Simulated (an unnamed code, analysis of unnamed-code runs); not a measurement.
## Charge state 0 of V_Li in LiNbF6 (R-3)

Aim: the structure, spin and electronic states of V_Li in LiNbF6 (R-3) with charge 0. The model is a cell of 64 host atoms with 1 Li taken out.

Calculated with the unnamed code; plane-wave PAW DFT, PBEsol; relaxation and single points of a defect supercell.

### 1. The starting structure

The cell holds 63 atoms: 7 Li, 8 Nb and 48 F. Its edges and angles: a = 11.121 Å, b = 11.121 Å, c = 11.121 Å, α = 60.0°, β = 60.0°, γ = 60.0°. It derives from LiNbF6 (space group R-3). Nearest the centre at fractional (0.250, 0.250, 0.750): F10 at 2.03 Å, F11 at 2.03 Å, F14 at 2.03 Å, F12 at 2.03 Å, F13 at 2.03 Å, F15 at 2.03 Å, Nb57 at 3.93 Å, Nb17 at 3.93 Å.

Coordinates:

```xyz
63
Lattice="5.5583 3.2091 9.0824 -5.5583 3.2091 9.0824 0.0000 -6.4182 9.0824" Properties=species:S:1:pos:R:3 pbc="T T T"
Li    0.0000    0.0000    6.8118
Nb    0.0000    0.0000    0.0000
F    -1.4406   -0.8177    7.9843
F     0.0121    1.6565    7.9843
F     1.4285   -0.8388    7.9843
F     1.4406    0.8177    5.6393
F    -0.0121   -1.6565    5.6393
F    -1.4285    0.8388    5.6393
Nb    0.0000   -3.2091    4.5412
F    -1.4406   -4.0268   12.5255
F     0.0121   -1.5526   12.5255
F     1.4285   -4.0478   12.5255
F     1.4406   -2.3914   10.1805
F    -0.0121   -4.8656   10.1805
F    -1.4285   -2.3703   10.1805
Li   -2.7791    1.6045   11.3530
Nb   -2.7791    1.6045    4.5412
F    -4.2198    0.7868   12.5255
F    -2.7670    3.2610   12.5255
F    -1.3507    0.7658   12.5255
F    -1.3385    2.4223   10.1805
F    -2.7913   -0.0519   10.1805
F    -4.2076    2.4433   10.1805
Li   -2.7791   -1.6045   15.8942
Nb   -2.7791   -1.6045    9.0824
F    -4.2198   -2.4223   17.0667
F    -2.7670    0.0519   17.0667
F    -1.3507   -2.4433   17.0667
F    -1.3385   -0.7868   14.7217
F    -2.7913   -3.2610   14.7217
F    -4.2076   -0.7658   14.7217
Li    2.7791    1.6045   11.3530
Nb    2.7791    1.6045    4.5412
F     1.3385    0.7868   12.5255
F     2.7913    3.2610   12.5255
F     4.2076    0.7658   12.5255
F     4.2198    2.4223   10.1805
F     2.7670   -0.0519   10.1805
F     1.3507    2.4433   10.1805
Li    2.7791   -1.6045   15.8942
Nb    2.7791   -1.6045    9.0824
F     1.3385   -2.4223   17.0667
F     2.7913    0.0519   17.0667
F     4.2076   -2.4433   17.0667
F     4.2198   -0.7868   14.7217
F     2.7670   -3.2610   14.7217
F     1.3507   -0.7658   14.7217
Li    0.0000    3.2091   15.8942
Nb    0.0000    3.2091    9.0824
F    -1.4406    2.3914   17.0667
F     0.0121    4.8656   17.0667
F     1.4285    2.3703   17.0667
F     1.4406    4.0268   14.7217
F    -0.0121    1.5526   14.7217
F    -1.4285    4.0478   14.7217
Li    0.0000    0.0000   20.4355
Nb    0.0000    0.0000   13.6236
F    -1.4406   -0.8177   21.6080
F     0.0121    1.6565   21.6080
F     1.4285   -0.8388   21.6080
F     1.4406    0.8177   19.2629
F    -0.0121   -1.6565   19.2629
F    -1.4285    0.8388   19.2629
```

The host's dielectric constants go in as inputs: 2.11 for the electrons alone, 6.37 with the ions, from a response run on this crystal (DFPT, PBEsol) at that run's own cell.

The cell's shortest repeat is 11.1 Å.

The run is spin-polarised, with the moment locked to 1 μB.

### 2. Relaxing the atoms, PBEsol

Random displacements of about 0.05 Å break the site symmetry at the start, so that the relaxation can reach a distorted minimum if there is one. Forces are taken at the zone centre alone. The electron count is odd, so at least one spin is unpaired; this run locks the moment at 1 μB.

Contents of q0_M1.relax_smeared/input.yaml:

```yaml
crystal:
  lattice:
    - [2.77914158, 1.60453816, 4.54121163]
    - [-2.77914158, 1.60453816, 4.54121163]
    - [0.0, -3.20907626, 4.54121165]
  atoms:
    - { symbol: Li, position: [0.5, 0.5, 0.5] }
    - { symbol: Nb, position: [0.0, 0.0, 0.0] }
    - { symbol: F, position: [0.2419393, 0.76031231, 0.7559414] }
    - { symbol: F, position: [0.76031231, 0.7559414, 0.2419393] }
    - { symbol: F, position: [0.7559414, 0.2419393, 0.76031231] }
    - { symbol: F, position: [0.7580607, 0.23968769, 0.2440586] }
    - { symbol: F, position: [0.23968769, 0.2440586, 0.7580607] }
    - { symbol: F, position: [0.2440586, 0.7580607, 0.23968769] }
  supercell: [2, 2, 2]
  defects: [{ vacancy: 8 }]
basis:
  ecutwfc: 420
  xc_grid: 2
hamiltonian:
  xc: pbesol
kpoints:
  mp_grid: { grid: [1, 1, 1] }
magnetization:
  spin_polarized: true
  initial_magnetization: 1
  spin_locking: { lock_magnetization: hard }
scf:
  occupations: { method: fermi_dirac, width: 0.01 }
  max_iter: 60
output:
  forces: true
  charged_corrections: { epsilon: 2.11, static_epsilon: 6.37 }
relax:
  f_tol: 0.01
  max_steps: 80
  random_displacement: { amplitude: 0.05, seed: 839 }
checkpoint:
  write: "../q0_M1.relax_smeared.run"
  compress: false
  write_wavefunctions: true
  write_every: 100000
```

The run is started by

```bash
$ dft run input.yaml --threads 4 --pin off --max-ram 7536MiB --backend cpu --events-out ev --progress --plain --runs-dir out
```

Numbers of over 12 decimals in the logs are rounded to 6 here.

What it wrote:

```text
[... repeated set-up lines and file paths are left out, and long positions are rounded to six places ...]
Engine: dft, aarch64-unknown-linux-gnu
Pseudopotentials: kind: paw
Pseudopotential: Li, paw, valence charge 3, recommended cutoff 420 eV (normal), Li.paw
Pseudopotential: Nb, paw, valence charge 13, recommended cutoff 420 eV (normal), Nb.paw
Pseudopotential: F, paw, valence charge 7, recommended cutoff 420 eV (normal), F.paw
Functional definition: PBEsol
  exchange = pbesol_x
  correlation = pbesol_c
Crystal: 63 atoms, lattice volume = 972.017 Å³
Basis set: ecut = 420 eV, 18907 PW (Γ), exchange–correlation on 150×150×150 points (8 copies of the dense FFT grid, shifted against one another)
Bands: 294, of which v1, the nominal top of the filled ones, is band 231 counted from 1 (230 counted from 0)
Symmetry: 1 space group operations
k-points: 1
Non-local potential: Li, projectors of the file, l = 0: 3, l = 1: 2, l = 2: 1
Non-local potential: Nb, projectors of the file, l = 0: 3, l = 1: 2, l = 2: 2, l = 3: 1
Non-local potential: F, projectors of the file, l = 0: 2, l = 1: 2, l = 2: 1
PAW form: soft (Blöchl's): semilocal exchange-correlation on the pseudo side does not see the compensation charge
PAW frozen core: Nb, regenerated for the run's functional, and the local potential with it (the file was generated under x = pbe(κ = 0.804, μ = 0.219515), c = pbe(β = 0.066725))
PAW frozen core: F, regenerated for the run's functional, and the local potential with it (the file was generated under x = pbe(κ = 0.804, μ = 0.219515), c = pbe(β = 0.066725))
PAW one-centre angular grid: Li, 110 points (default); XC on 64 Gauss nodes
PAW one-centre angular grid: Nb, 590 points (default); XC on 64 Gauss nodes
PAW one-centre angular grid: F, 110 points (default); XC on 64 Gauss nodes
Initial density: superposition of atomic densities (chi_scale 0.1, normalization cell, long waves kept (reshape's long-wave potential 0.22 eV rms))
Starting moments: Σ|m| = 1 μB on 63 of 63 sites
Initial wavefunctions: pseudopotential atomic-orbital guess
Functional: x = pbesol(κ = 0.804, μ = 0.123457), c = pbesol(β = 0.046)
SCF iter   1: F=—  HF=-75843.473223 eV  |F-HF|=—  |Δ(HF+E_count)|=         —  Δρ=3.69e-2 (↑3.53e-2 ↓3.69e-2)  dr2=6.55e1  dr2_m=1.00e-1  M=1.000 μB ∫|m|=1.037 μB  β_m=0.30  ethr=3.10e-3  ⟨swp⟩=5.0  Hψ=1966  notcnv=0  defer=66
preconditioner: auto → none  [metal: Δε(μ)=0.003 eV  Ē_g=13.736 eV  σ=0.010 eV  W_gap=0.08  n_scr=258 (ndim 8)  ℏωp=23.3 eV  f_vac=0.213  D(μ)=55.84/eV (n_scr^D=536)  sad-step TF]
SCF iter   2: F=—  HF=-75839.130278 eV  |F-HF|=—  |Δ(HF+E_count)|=    4.34e0  Δρ=2.01e-2 (↑1.89e-2 ↓2.01e-2)  dr2=2.32e1  dr2_m=7.48e-2  M=1.000 μB ∫|m|=1.056 μB  β_m=0.46  ethr=3.10e-3  ⟨swp⟩=3.0  Hψ=1165  notcnv=0  defer=104
SCF iter   3: F=—  HF=-75854.246818 eV  |F-HF|=—  |Δ(HF+E_count)|=    1.51e1  Δρ=8.58e-3 (↑7.05e-3 ↓8.58e-3)  dr2=2.53e0  dr2_m=3.53e-2  M=1.000 μB ∫|m|=1.111 μB  β_m=0.49  ethr=3.10e-3  ⟨swp⟩=4.5  Hψ=1097  notcnv=0  defer=104
SCF iter   4: F=—  HF=-75860.477734 eV  |F-HF|=—  |Δ(HF+E_count)|=    6.23e0  Δρ=7.79e-3 (↑5.36e-3 ↓7.79e-3)  dr2=2.02e0  dr2_m=4.66e-2  M=1.000 μB ∫|m|=1.127 μB  β_m=0.46  ethr=5.49e-4  ⟨swp⟩=3.5  Hψ=1038  notcnv=0  defer=100
SCF iter   5: F=—  HF=-75862.627280 eV  |F-HF|=—  |Δ(HF+E_count)|=    2.15e0  Δρ=3.61e-3 (↑3.28e-3 ↓3.61e-3)  dr2=5.33e-1  dr2_m=5.65e-3  M=1.000 μB ∫|m|=1.125 μB  β_m=0.60  ethr=4.37e-4  ⟨swp⟩=7.5  Hψ=994  notcnv=0  defer=100
SCF iter   6: F=—  HF=-75864.515514 eV  |F-HF|=—  |Δ(HF+E_count)|=    1.89e0  Δρ=2.73e-3 (↑1.44e-3 ↓2.73e-3)  dr2=1.20e-1  dr2_m=9.50e-3  M=1.000 μB ∫|m|=1.150 μB  β_m=0.53  ethr=1.16e-4  ⟨swp⟩=5.5  Hψ=1183  notcnv=0  defer=94
SCF iter   7: F=—  HF=-75864.545773 eV  |F-HF|=—  |Δ(HF+E_count)|=         —  Δρ=1.39e-3 (↑6.89e-4 ↓1.39e-3)  dr2=3.22e-2  dr2_m=2.29e-3  M=1.000 μB ∫|m|=1.153 μB  β_m=0.53  ethr=2.61e-5  ⟨swp⟩=6.0  Hψ=1017  notcnv=0  defer=94
SCF iter   8: F=—  HF=-75864.548217 eV  |F-HF|=—  |Δ(HF+E_count)|=   2.44e-3  Δρ=8.67e-4 (↑2.98e-4 ↓8.67e-4)  dr2=1.11e-2  dr2_m=1.53e-3  M=1.000 μB ∫|m|=1.156 μB  β_m=0.42  ethr=6.98e-6  ⟨swp⟩=6.5  Hψ=970  notcnv=0  defer=94
SCF iter   9: F=—  HF=-75864.548331 eV  |F-HF|=—  |Δ(HF+E_count)|=   1.14e-4  Δρ=2.30e-4 (↑1.34e-4 ↓2.30e-4)  dr2=5.92e-4  dr2_m=1.70e-4  M=1.000 μB ∫|m|=1.155 μB  β_m=0.46  ethr=2.40e-6  ⟨swp⟩=5.0  Hψ=751  notcnv=0  defer=93
SCF iter  10: F=—  HF=-75864.548616 eV  |F-HF|=—  |Δ(HF+E_count)|=   2.85e-4  Δρ=1.33e-4 (↑6.85e-5 ↓1.33e-4)  dr2=2.72e-4  dr2_m=3.47e-5  M=1.000 μB ∫|m|=1.156 μB  β_m=0.40  ethr=1.28e-7  ⟨swp⟩=2.0  Hψ=935  notcnv=0  defer=93
SCF iter  11: F=—  HF=-75864.548645 eV  |F-HF|=—  |Δ(HF+E_count)|=   2.89e-5  Δρ=3.72e-5 (↑2.71e-5 ↓3.72e-5)  dr2=7.85e-6  dr2_m=6.74e-6  M=1.000 μB ∫|m|=1.156 μB  β_m=0.47  ethr=5.90e-8  ⟨swp⟩=2.0  Hψ=911  notcnv=0  defer=93
SCF iter  12: F=—  HF=-75864.548664 eV  |F-HF|=—  |Δ(HF+E_count)|=   1.87e-5  Δρ=3.07e-5 (↑1.33e-5 ↓3.07e-5)  dr2=7.68e-6  dr2_m=3.14e-6  M=1.000 μB ∫|m|=1.156 μB  β_m=0.44  ethr=1.70e-9  ⟨swp⟩=2.0  Hψ=1033  notcnv=0  defer=93
SCF iter  13: F=—  HF=-75864.548665 eV  |F-HF|=—  |Δ(HF+E_count)|=   1.55e-6  Δρ=2.08e-5 (↑6.60e-6 ↓2.08e-5)  dr2=2.21e-6  dr2_m=1.28e-6  M=1.000 μB ∫|m|=1.156 μB  β_m=0.48  ethr=1.67e-9  ⟨swp⟩=2.0  Hψ=920  notcnv=0  defer=93
SCF iter  14: F=—  HF=-75864.548666 eV  |F-HF|=—  |Δ(HF+E_count)|=   7.34e-7  Δρ=1.25e-5 (↑3.57e-6 ↓1.25e-5)  dr2=1.13e-6  dr2_m=3.92e-7  M=1.000 μB ∫|m|=1.156 μB  β_m=0.47  ethr=4.80e-10  ⟨swp⟩=2.0  Hψ=928  notcnv=0  defer=93
SCF iter  15: F=—  HF=-75864.548666 eV  |F-HF|=—  |Δ(HF+E_count)|=   1.81e-7  Δρ=6.68e-6 (↑2.27e-6 ↓6.68e-6)  dr2=2.08e-7  dr2_m=1.25e-7  M=1.000 μB ∫|m|=1.156 μB  β_m=0.53  ethr=2.44e-10  ⟨swp⟩=2.0  Hψ=952  notcnv=0  defer=93
SCF iter  16: F=—  HF=-75864.548666 eV  |F-HF|=—  |Δ(HF+E_count)|=   1.23e-7  Δρ=5.56e-6 (↑1.81e-6 ↓5.56e-6)  dr2=2.43e-7  dr2_m=7.40e-8  M=1.000 μB ∫|m|=1.156 μB  β_m=0.46  ethr=4.51e-11  ⟨swp⟩=2.0  Hψ=952  notcnv=0  defer=93
SCF iter  17: F=—  HF=-75864.548666 eV  |F-HF|=—  |Δ(HF+E_count)|=   4.30e-8  Δρ=8.11e-6 (↑1.18e-6 ↓8.11e-6)  dr2=7.26e-7  dr2_m=1.38e-7  M=1.000 μB ∫|m|=1.156 μB  β_m=0.50  ethr=4.51e-11  ⟨swp⟩=1.0  Hψ=1542  notcnv=0
SCF iter  18: F=—  HF=-75864.548666 eV  |F-HF|=—  |Δ(HF+E_count)|=  2.62e-10  Δρ=7.46e-6 (↑8.20e-7 ↓7.46e-6)  dr2=5.39e-7  dr2_m=1.24e-7  M=1.000 μB ∫|m|=1.156 μB  β_m=0.47  ethr=4.51e-11  ⟨swp⟩=2.0  Hψ=978  notcnv=0
SCF iter  19: F=-75864.548666 eV  HF=-75864.548666 eV  |F-HF|=2.02e-8  |Δ(HF+E_count)|=   1.54e-8  Δρ=1.41e-6 (↑4.77e-7 ↓1.41e-6)  dr2=2.40e-8  dr2_m=4.63e-9  M=1.000 μB ∫|m|=1.156 μB  ethr=4.51e-11  ⟨swp⟩=2.0  Hψ=912  notcnv=0
SCF 1 converged in 19 iterations: F = -75864.548666 eV  dr2 = 2.40e-8
  greatest PAW one-centre occupation: 1.000 electrons in one spin orbital (limit 2), on the Li atom at site 15 (counted from 0), in its partial waves of l = 0
relax step   1: F+E_penalty+E_count = -75864.54866622 eV  Δ(F+E_penalty+E_count) = +0.000e0 eV  max|allowed force component| = 2.533e0 eV/Å  Δτ_max = 0.0000 Å  (19 SCF iters, dr2 threshold 2.50e-6 eV, accepted)
[... the SCF cycles and remarks between the steps are left out from here to the last step ...]
relax step   2: F+E_penalty+E_count = -75865.30932798 eV  Δ(F+E_penalty+E_count) = -7.607e-1 eV  max|allowed force component| = 1.235e0 eV/Å  Δτ_max = 0.0554 Å  (7 SCF iters, dr2 threshold 1.00e-4 eV, accepted)
relax step   3: F+E_penalty+E_count = -75865.49939552 eV  Δ(F+E_penalty+E_count) = -1.901e-1 eV  max|allowed force component| = 1.394e-1 eV/Å  Δτ_max = 0.0750 Å  (8 SCF iters, dr2 threshold 9.53e-5 eV, accepted)
relax step   4: F+E_penalty+E_count = -75865.51133098 eV  Δ(F+E_penalty+E_count) = -1.194e-2 eV  max|allowed force component| = 2.200e-2 eV/Å  Δτ_max = 0.0396 Å  (8 SCF iters, dr2 threshold 1.21e-6 eV, accepted)
relax step   5: F+E_penalty+E_count = -75865.51187449 eV  Δ(F+E_penalty+E_count) = -5.435e-4 eV  max|allowed force component| = 1.043e-2 eV/Å  Δτ_max = 0.0100 Å  (9 SCF iters, accepted)
SCF iter   1: F=—  HF=-75865.509769 eV  |F-HF|=—  |Δ(HF+E_count)|=         —  Δρ=1.30e-4 (↑1.22e-4 ↓1.30e-4)  dr2=1.92e-4  dr2_m=4.34e-6  M=1.000 μB ∫|m|=1.162 μB  β_m=0.65  ethr=6.65e-7  ⟨swp⟩=5.0  Hψ=1420  notcnv=0  defer=78
SCF iter   2: F=—  HF=-75865.511921 eV  |F-HF|=—  |Δ(HF+E_count)|=   2.15e-3  Δρ=4.89e-5 (↑4.48e-5 ↓4.89e-5)  dr2=2.39e-5  dr2_m=8.31e-7  M=1.000 μB ∫|m|=1.162 μB  β_m=0.59  ethr=4.16e-8  ⟨swp⟩=2.0  Hψ=1052  notcnv=0  defer=78
SCF iter   3: F=—  HF=-75865.511927 eV  |F-HF|=—  |Δ(HF+E_count)|=   6.50e-6  Δρ=1.42e-5 (↑1.39e-5 ↓1.42e-5)  dr2=3.32e-6  dr2_m=7.50e-8  M=1.000 μB ∫|m|=1.162 μB  β_m=0.63  ethr=5.18e-9  ⟨swp⟩=2.0  Hψ=884  notcnv=0  defer=78
SCF iter   4: F=—  HF=-75865.511928 eV  |F-HF|=—  |Δ(HF+E_count)|=   6.32e-7  Δρ=4.62e-6 (↑3.30e-6 ↓4.62e-6)  dr2=4.21e-7  dr2_m=2.73e-8  M=1.000 μB ∫|m|=1.162 μB  β_m=0.70  ethr=7.20e-10  ⟨swp⟩=2.0  Hψ=954  notcnv=0  defer=78
SCF iter   5: F=—  HF=-75865.511928 eV  |F-HF|=—  |Δ(HF+E_count)|=   1.08e-7  Δρ=1.47e-6 (↑1.04e-6 ↓1.47e-6)  dr2=3.39e-8  dr2_m=2.28e-9  M=1.000 μB ∫|m|=1.162 μB  β_m=0.76  ethr=9.13e-11  ⟨swp⟩=2.5  Hψ=917  notcnv=0  defer=78
SCF iter   6: F=—  HF=-75865.511928 eV  |F-HF|=—  |Δ(HF+E_count)|=   2.43e-8  Δρ=9.66e-7 (↑5.82e-7 ↓9.66e-7)  dr2=1.30e-8  dr2_m=1.06e-9  M=1.000 μB ∫|m|=1.162 μB  β_m=0.70  ethr=7.35e-12  ⟨swp⟩=2.0  Hψ=965  notcnv=0  defer=78
SCF iter   7: F=-75865.511928 eV  HF=-75865.511928 eV  |F-HF|=4.33e-8  |Δ(HF+E_count)|=   5.66e-9  Δρ=2.28e-6 (↑2.43e-7 ↓2.28e-6)  dr2=5.30e-8  dr2_m=1.17e-8  M=1.000 μB ∫|m|=1.162 μB  ethr=2.81e-12  ⟨swp⟩=1.0  Hψ=1542  notcnv=0
SCF 6 converged in 7 iterations: F = -75865.511928 eV  dr2 = 5.30e-8
relax step   6: F+E_penalty+E_count = -75865.51192792 eV  Δ(F+E_penalty+E_count) = -5.343e-5 eV  max|allowed force component| = 1.382e-3 eV/Å  Δτ_max = 0.0048 Å  (7 SCF iters, accepted)
NSCF: frozen V_eff on 1 k-points
the band table was solved once a step of the walk had ended and its energy, with any forces and stress, was formed, with the checks that follow a solve (2315 applications of the Hamiltonian). They found nothing against the state; [...]
SCF converged after 7 iterations
Stability checked in part: among states of this total moment the steps that led to this state did not find it unstable. No probe was made; neither looks for a lower state of another moment (fixed_total_moment; see scf.lower_state_search)
Magnetization: 1.0000 μB (231.0000 up, 230.0000 down)
Absolute magnetization: 1.1622 μB (∫|ρ↑−ρ↓|, with the PAW one-centre terms)
Spin contamination: 0.0005 ħ² per cell (⟨S²⟩ above its minimum at these occupations)
Per-site moments (μB) at R_I (Å): [(-0.000120372, 0.834873), (-0.00413224, 0.765426), (0.020343, 0.786618), [... 60 left out ...]
Free energy (F): -75865.511928 eV
Harris-Foulkes:  -75865.511928 eV  (|F-HF|=4.33e-8)
Internal energy: -75865.492791 eV  (E = F + TS)
E sigma→0 (E₀):  -75865.502359 eV
Entropy (-TS):   -0.019137 eV (-0.304 meV/atom)
Fermi energy:    -1.126559 (↑ 1.518780, ↓ -1.126559) eV
--- Per-component energies (eV) ---
  E_band       = -5722.320718
  E_kinetic    = 13152.710198
  E_local      = -48847.967534  (includes V_loc(G=0)·N_el)
  E_nonlocal   = 4222.162324
  E_hartree    = 18230.468112
  E_xc         = -5219.752808
  E_vxc        = -6628.566810  (∫ρ·V_xc dr)
  E_paw        = -33550.677001  (= ΣΔE_a)
  E_vpaw       = -4081.693130  (= ΣTr[D̂ρ^β])
  E_aug_tail   = 0.098145  (compensation charges beyond the density's cutoff)
  E_ewald      = -23856.081145
  E_core_change = 3.546918  (= ΣΔE_core)
  E_smearing   = -0.019137  (= −TS)
  E_closure    = -0.000000  (closes the sum)
  Σ components = -75865.511928   (vs F -75865.511928, Δ=0.00e0)
--- Forces (eV/Å), atoms counted from 1 ---
  atom   1  Li     0.00005608    -0.00001779     0.00002211
  atom   2  Nb     0.00020737     0.00024216     0.00064276
  [... 7 atoms left out ...]
  atom  10  F      0.00016796    -0.00003510    -0.00023965
  atom  11  F      0.00013835     0.00006086     0.00009640
  atom  12  F      0.00012181    -0.00005717     0.00008397
  atom  13  F     -0.00017098    -0.00023604    -0.00000590
  atom  14  F     -0.00033983    -0.00068940    -0.00068141
  atom  15  F     -0.00002879     0.00061311     0.00030141
  [... 1 atom left out ...]
  atom  17  Nb     0.00003993     0.00024806    -0.00021468
  [... 15 atoms left out ...]
  atom  33  Nb    -0.00015610    -0.00078716    -0.00072588
  [... 7 atoms left out ...]
  atom  41  Nb    -0.00015074     0.00001657     0.00021394
  [... 15 atoms left out ...]
  atom  57  Nb    -0.00065168     0.00023811    -0.00072646
  [... 6 atoms left out ...]
  max |Σ_I F_I| component: 1.11e-5 eV/Å
--- Band table (eV) ---
  k-point 0 ↑: bands = ["-54.6925", "-54.6924", "-54.6424", "-54.6423", [... 286 left out ...] "12.2013", "12.2016", "12.2032", "12.3380"]
  k-point 0 ↓: bands = ["-54.6925", "-54.6924", "-54.6483", "-54.6482", [... 286 left out ...] "12.2105", "12.2108", "12.2124", "12.3474"]
--- Relaxed structure (6 steps of the walk, 6 accepted, 0 SCFs on fresh bases) ---
  F+E_penalty+E_count = -75865.51192792 eV   max|allowed force component| = 1.382e-3 eV/Å
  atoms:
    - { symbol: Li, position: [0.249509, 0.250268, 0.250120] }
    - { symbol: Nb, position: [-0.000130, 0.000973, -0.000574] }
    [... 7 atoms left out ...]
    - { symbol: F, position: [0.119184, 0.381445, 0.881981] }
    - { symbol: F, position: [0.384160, 0.378649, 0.621123] }
    - { symbol: F, position: [0.378913, 0.115308, 0.883724] }
    - { symbol: F, position: [0.379945, 0.119210, 0.618160] }
    - { symbol: F, position: [0.114953, 0.121845, 0.879138] }
    - { symbol: F, position: [0.119929, 0.385149, 0.616624] }
    [... 1 atom left out ...]
    - { symbol: Nb, position: [9.89433200571932e-5, 0.499779, -0.000354] }
    [... 15 atoms left out ...]
    - { symbol: Nb, position: [0.498843, 0.000554, -0.000265] }
    [... 7 atoms left out ...]
    - { symbol: Nb, position: [0.498973, 0.000822, 0.500547] }
    [... 15 atoms left out ...]
    - { symbol: Nb, position: [0.499203, 0.499554, 0.500812] }
    [... 6 atoms left out ...]
```

Run time: 1.7 min. Hardware: 4 threads of Arm Neoverse V2, shared host; peak memory 2 GiB.

Step by step:

```csv
step,energy less that of the first step (eV),largest force component (eV/Å)
1,0.0000,2.5335
2,-0.7607,1.2350
3,-0.9507,0.1394
4,-0.9627,0.0220
5,-0.9632,0.0104
6,-0.9633,0.0014
```

The atoms that moved most (Å, from the sites as typed, ahead of the random displacement, the mean shift of all atoms taken out):

```csv
atom,dx,dy,dz,length
F12,0.041,-0.037,-0.010,0.056
F15,-0.042,0.035,0.008,0.055
F47,0.015,0.045,0.027,0.054
F44,-0.014,-0.045,-0.027,0.054
F19,0.040,-0.026,0.023,0.053
F22,-0.039,0.025,-0.024,0.053
F11,0.023,0.015,0.045,0.053
F14,-0.022,-0.016,-0.044,0.052
```

The largest force component ends at 0.0014 eV/Å, within the tolerance of 0.01 eV/Å. The energy fell by 0.96 eV, counted from the randomly displaced start.

Neighbours of the ideal centre at the end:

```
atom  distance (Å)
 F13         2.065
 F12         2.065
 F11         2.067
 F14         2.070
 F10         2.071
 F15         2.072
Nb33         3.920
Nb41         3.920
Nb57         3.921
 Nb2         3.925
Nb25         3.926
Nb17         3.927
```

(Part 1 of 2 ends here.)

[Logs are printed without paths, hosts, clocks, repeated set-up lines and the standing remarks that a program may print on its own settings, such as how far it seeks lower states.]

[Hosts, paths, dates, database ids (printed as entryN), source tags and the programs' standing remarks are cut or masked in the printed files.]

[A defect's name tells the site on which it was built; relaxed atoms can leave that site.]

[For some hosts the program warned that the k-mesh of the response run may be too coarse for force constants and the static dielectric constant; such warnings are not shown here.]
